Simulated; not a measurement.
# GdNi: parallel and opposed starts, part 2 of 2

Does GdNi prefer parallel or opposed moments?

Plane-wave spin-polarised DFT; first run at PBE with U = 6 eV on Gd f; each input names its own settings.

So far, largest site moment (μB): step 2 (order 1, typed as ferro ++++) 7.13; step 3 (start 2: antiferro +−+−) 7.08; step 4 (order 3, typed as antiferro q=(0,0,1/2) +−+−+−−+) 7.09.

## Step 5: Run 4 (antiferro q=(0,1/2,1/2) +−+−−+−+)

Level of this step: PBE with U = 6 eV on Gd f; plane-wave spin-polarised DFT, collinear, PAW, self-consistent single point; PAW set soft_1.

The density is converged from the given moments; the state reached depends on that start.

The cell is doubled to 8 atoms to hold this order.

This run holds the same structure in another cell (b 5.516 → 11.032 Å, c 8.442 → 6.946 Å, α 90.0 → 37.4°, β 90.0 → 127.4°).

input.yaml reads:

```yaml
crystal:
  lattice:
    - [1.889, -5.1825, 0.0]
    - [3.778, 10.365, 0.0]
    - [1.889, 5.1825, 4.221]
  atoms:
    - { symbol: Gd, position: [0.86, 0.945, 0.25], spin: 7.0 }
    - { symbol: Gd, position: [0.86, 0.445, 0.25], spin: -7.0 }
    - { symbol: Gd, position: [0.14, 0.055, 0.75], spin: 7.0 }
    - { symbol: Gd, position: [0.14, 0.555, 0.75], spin: -7.0 }
    - { symbol: Ni, position: [0.572, 0.089, 0.25], spin: -1.0 }
    - { symbol: Ni, position: [0.572, 0.589, 0.25], spin: 1.0 }
    - { symbol: Ni, position: [0.428, 0.911, 0.75], spin: -1.0 }
    - { symbol: Ni, position: [0.428, 0.411, 0.75], spin: 1.0 }
magnetization:
  spin_polarized: true
kpoints:
  mp_grid: { grid: [10, 5, 10] }
hamiltonian:
  xc: pbe
  hubbard:
    sites: [{ species: Gd, l: f, u_eff: 6.0 }]
    projectors: ortho-atomic
  pseudopotentials: { kind: paw, paw: { folder: soft_1 } }
scf:
  occupations: { method: fermi_dirac, width: 0.05 }
  lower_state_search: "off"
checkpoint:
  write: ground.run
  compress: false
  write_wavefunctions: false
  write_every: 100000
```

Started as:

```bash
$ dft run input.yaml --threads 4 --pin off --max-ram 8192MiB --backend cpu --events-out ev --progress --plain --runs-dir out
```

Numbers of over 12 decimals in the logs are rounded to 6 here.

What it wrote:

```text
[...]
Per-site moments (μB) at R_I (Å): [(7.094167, 1.195311), (-7.094167, 1.195311), (7.094167, 1.195311), (-7.094167, 1.195311), (-0.031614, 1.066290), (0.031614, 1.066290), (-0.031614, 1.066290), (0.031614, 1.066290)]
Free energy (F): -60692.083451 eV
[...]
Internal energy: -60692.032252 eV  (E = F + TS)
E sigma→0 (E₀):  -60692.057852 eV
Entropy (-TS):   -0.051199 eV (-6.400 meV/atom)
Fermi energy:    14.459771 eV
[...]
Occupation matrices written to <dir>
[key lines of the parts left out:]
SCF converged after 19 iterations
Magnetization: 0.0000 μB (72.0000 up, 72.0000 down)
```

It took 3 min on 4 threads of Arm Neoverse V1, shared host; peak memory 5.8 GiB.

The run ends antiferromagnetic, with moments up to 7.09 μB; some typed moments fell under 0.15 μB, 6.03 meV an atom above the first run in free energy.

## Step 6: Order 5, typed as antiferro q=(0,1/2,0) +−−++−−+

The density is converged from the given moments; the state reached depends on that start.

The cell is doubled to 8 atoms to hold this order.

This run holds the same structure in another cell (c 6.946 → 4.221 Å, α 37.4 → 90.0°, β 127.4 → 90.0°).

input.yaml, the sections that differ from step 5:

```yaml
crystal:
  lattice:
    - [1.889, -5.1825, 0.0]
    - [3.778, 10.365, 0.0]
    - [0.0, 0.0, 4.221]
  atoms:
    - { symbol: Gd, position: [0.86, 0.07, 0.25], spin: 7.0 }
    - { symbol: Gd, position: [0.86, 0.57, 0.25], spin: -7.0 }
    - { symbol: Gd, position: [0.14, 0.43, 0.75], spin: -7.0 }
    - { symbol: Gd, position: [0.14, 0.93, 0.75], spin: 7.0 }
    - { symbol: Ni, position: [0.572, 0.214, 0.25], spin: 1.0 }
    - { symbol: Ni, position: [0.572, 0.714, 0.25], spin: -1.0 }
    - { symbol: Ni, position: [0.428, 0.286, 0.75], spin: -1.0 }
    - { symbol: Ni, position: [0.428, 0.786, 0.75], spin: 1.0 }
# magnetization, kpoints, hamiltonian, scf, checkpoint: as in step 5
```

What it wrote:

```text
[...]
Crystal: 8 atoms, lattice volume = 165.290 Å³
Basis set: ecut = 420 eV, 3251 PW (Γ)
Bands: 106, of which v1, the nominal top of the filled ones, is band 72 counted from 1 (71 counted from 0)
Symmetry: 4 space group operations
[...]
k-points: 156 of 500
[...]
Starting moments: Σ|m| = 32 μB on 8 of 8 sites
[...]
Per-site moments (μB) at R_I (Å): [(7.080391, 1.195311), (-7.080392, 1.195311), (-7.080392, 1.195311), (7.080391, 1.195311), (-0.030297, 1.066290), (0.030298, 1.066290), (0.030298, 1.066290), (-0.030297, 1.066290)]
Free energy (F): -60692.061141 eV
[...]
Internal energy: -60692.010810 eV  (E = F + TS)
E sigma→0 (E₀):  -60692.035976 eV
Entropy (-TS):   -0.050331 eV (-6.291 meV/atom)
Fermi energy:    14.470772 eV
[...]
Occupation matrices written to <dir>
[key lines of the parts left out:]
SCF converged after 20 iterations
Magnetization: -0.0000 μB (72.0000 up, 72.0000 down)
```

Run time: 3.2 min. Hardware: 4 threads; peak memory 4.2 GiB; 13 min of CPU time.

The run ends antiferromagnetic, with moments up to 7.08 μB; some typed moments fell under 0.15 μB, 8.81 meV an atom above the first run in free energy.

## Step 7: Order 6, typed as antiferro q=(0,1/2,1/2) +−+−+−−+

This order needs a doubled cell of 8 atoms.

input.yaml, the sections that differ from step 6:

```yaml
crystal:
  lattice:
    - [1.889, -5.1825, 0.0]
    - [3.778, 10.365, 0.0]
    - [1.889, 5.1825, 4.221]
  atoms:
    - { symbol: Gd, position: [0.86, 0.945, 0.25], spin: 7.0 }
    - { symbol: Gd, position: [0.86, 0.445, 0.25], spin: -7.0 }
    - { symbol: Gd, position: [0.14, 0.055, 0.75], spin: 7.0 }
    - { symbol: Gd, position: [0.14, 0.555, 0.75], spin: -7.0 }
    - { symbol: Ni, position: [0.572, 0.089, 0.25], spin: 1.0 }
    - { symbol: Ni, position: [0.572, 0.589, 0.25], spin: -1.0 }
    - { symbol: Ni, position: [0.428, 0.911, 0.75], spin: -1.0 }
    - { symbol: Ni, position: [0.428, 0.411, 0.75], spin: 1.0 }
# magnetization, kpoints, hamiltonian, scf, checkpoint: as in step 6
```

What it wrote:

```text
[...]
Crystal: 8 atoms, lattice volume = 165.290 Å³
Basis set: ecut = 420 eV, 3245 PW (Γ), FFT grids on a1, a1+a2−a3, a1+a3
Bands: 106, of which v1, the nominal top of the filled ones, is band 72 counted from 1 (71 counted from 0)
Symmetry: 1 space group operations
[...]
k-points: 252 of 500 (time reversal used)
[...]
Per-site moments (μB) at R_I (Å): [(7.094164, 1.195311), (-7.094164, 1.195311), (7.094167, 1.195311), (-7.094167, 1.195311), (-0.031605, 1.066290), (0.031605, 1.066290), (-0.031614, 1.066290), (0.031614, 1.066290)]
Free energy (F): -60692.083451 eV
[...]
Internal energy: -60692.032252 eV  (E = F + TS)
E sigma→0 (E₀):  -60692.057852 eV
Entropy (-TS):   -0.051199 eV (-6.400 meV/atom)
Fermi energy:    14.459775 eV
[...]
Occupation matrices written to <dir>
[key lines of the parts left out:]
SCF converged after 19 iterations
Magnetization: 0.0000 μB (72.0000 up, 72.0000 down)
```

Elapsed: 5.4 min, on 4 threads; peak memory 5.7 GiB.

The run ends antiferromagnetic, with moments up to 7.09 μB; some typed moments fell under 0.15 μB, 6.03 meV an atom above the first run in free energy.

## Step 8: Energies of the orders

Lowest of the starts tried; no proof of the ground state; magnetic atoms are those with over 0.25 μB in the lowest state with moments; «order kept» is no where a typed moment turned over or fell under 0.15 μB. Ranking, by row:

| typed order | final state | order kept | energy over the lowest (meV an atom) | energy (meV a magnetic atom) | largest moment (μB) | net moment (μB a cell) | atoms |
| --- | --- | --- | --- | --- | --- | --- | --- |
| ferro ++++ | ferromagnetic | no | 0 | 0 | 7.135 | 14.73 | 4 |
| antiferro q=(0,1/2,1/2) +-+-+--+ | antiferromagnetic | no | 6.025 | 12.05 | 7.094 | 0 | 8 |
| antiferro q=(0,1/2,1/2) +-+--+-+ | antiferromagnetic | no | 6.025 | 12.05 | 7.094 | 0 | 8 |
| antiferro q=(0,0,1/2) +-+-+--+ | antiferromagnetic | no | 7.49 | 14.98 | 7.088 | 0 | 8 |
| antiferro q=(0,1/2,0) +--++--+ | antiferromagnetic | no | 8.814 | 17.63 | 7.08 | 0 | 8 |
| antiferro +-+- | antiferromagnetic | no | 9.736 | 19.47 | 7.075 | 0 | 4 |

## Step 9: Outcome

```yaml
lowest_state_found: ferromagnetic (typed ferro ++++)
largest_site_moment_in_that_state: 7.13 μB
net_moment_a_cell_in_that_state: 14.7 μB
next_state: antiferromagnetic, 12.1 meV a magnetic atom higher
```

In words: Of the runs that finished, the ferromagnetic state from the start «ferro ++++» lies lowest, with moments up to 7.13 μB, 12 meV a magnetic atom below the next, an antiferromagnetic state.

**Limits.** Only free energies at a smearing of 0.05 eV are compared; with states at the Fermi level the differences shift at zero width. Only 5 distinct end states were reached, which is no proof of the ground state: further patterns and wavevectors are not in the ranking. The cell is a database entry; whether it is the phase that this substance takes at low temperature was not checked, so the results belong to this structure alone. The program's own search for lower states was off in the run that this rests on. The 4f shell is half filled, so it carries no orbital moment to first order.

[Logs and program files are shortened in this print: banners, set-up blocks, solver, clock and traceback lines can be left out without a mark of their own.]

[Logs are printed without paths, hosts, clocks, repeated set-up lines and the standing remarks that a program may print on its own settings, such as how far it seeks lower states.]

[Hosts, paths, dates, database ids (printed as entryN), source tags and the programs' standing remarks are cut or masked in the printed files.]

[Where a cell is said to come from a database of computed structures, the database is the Materials Project.]
